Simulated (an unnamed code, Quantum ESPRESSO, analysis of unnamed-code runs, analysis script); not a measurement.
**Al_i in AlP (F-43m): levels and formation energies (Quantum ESPRESSO)**

The cell holds 55 atoms: 28 Al and 27 P. Cell: a = 11.598 Å, b = 11.598 Å, c = 11.598 Å, α = 60.0°, β = 60.0°, γ = 60.0°. It derives from AlP (space group F-43m). Nearest the centre at fractional (0.708, 0.208, 0.208): Al55 at 1.19 Å, P38 at 2.22 Å, P44 at 2.24 Å, P40 at 2.24 Å, Al45 at 2.39 Å, Al39 at 2.44 Å, Al43 at 2.48 Å, P22 at 3.49 Å.

```
method                                                                                                     : Quantum ESPRESSO plane-wave DFT, PBEsol, GBRV 1.5 PBEsol potentials; relaxation of all atoms of a defect supercell (and 4 further levels or steps)
program                                                                                                    : Quantum ESPRESSO 7.5 and analysis script
settings of one run                                                                                        : k points one point (1/4, 1/4, 1/4), cutoff 544.228 eV, 114 bands, potential files Al: al_pbesol_v1.uspp.F.UPF, P: p_pbesol_v1.5.uspp.F.UPF, valence Al: 3.0, P: 5.0 e, potential kinds Al: us, P: us, pp set GBRV 1.5 PBEsol, ecut scale 0.9, cell from relaxed with Quantum ESPRESSO at this level in an earlier run
cost                                                                                                       : 8 runs, 18 min in all on 4 MPI ranks of AMD EPYC 9R45, shared host (the runs of this entry)
notes                                                                                                      : The program’s warnings: negative rho and the system is metallic, specify occupations. Of the steps between neighbouring charges, (+1/0) (1.73 eV) lies outside the gap. Where such a step puts a carrier into a host band, it costs more at these k-points than at the band edge (no band-filling term is applied), and its value means little; where the carrier stays bound, the too small gap or a large relaxation puts the step outside. Limits: PBEsol makes the gap too small and tends to spread out bound carriers; force components of up to 0.21 eV/Å remain in a run at the final settings.
gap of the host                                                                                            : 1.45 eV
level (plus 2/plus 1)                                                                                      : 0.54 eV above the valence top
formation energy at charge plus 3, Fermi level at the valence top, the exchanged atoms from their elements : 1.17 eV
formation energy at charge plus 2, Fermi level at the valence top, the exchanged atoms from their elements : 1.24 eV
formation energy at charge plus 1, Fermi level at the valence top, the exchanged atoms from their elements : 1.78 eV
```

With Quantum ESPRESSO, Al_i has (+2/+1) at 0.54 eV above the valence top and, in doubt (see the remarks), (+3/+2) at 0.07 eV, in a gap of 1.45 eV (charges 0 to +3 were run). The largest correction, 1.894 eV at charge +3, is 1.677 eV from the point charge and 0.217 eV from the shift.

[Logs are printed without paths, hosts, clocks, repeated set-up lines and the standing remarks that a program may print on its own settings, such as how far it seeks lower states.]

[Hosts, paths, dates, database ids (printed as entryN), source tags and the programs' standing remarks are cut or masked in the printed files.]
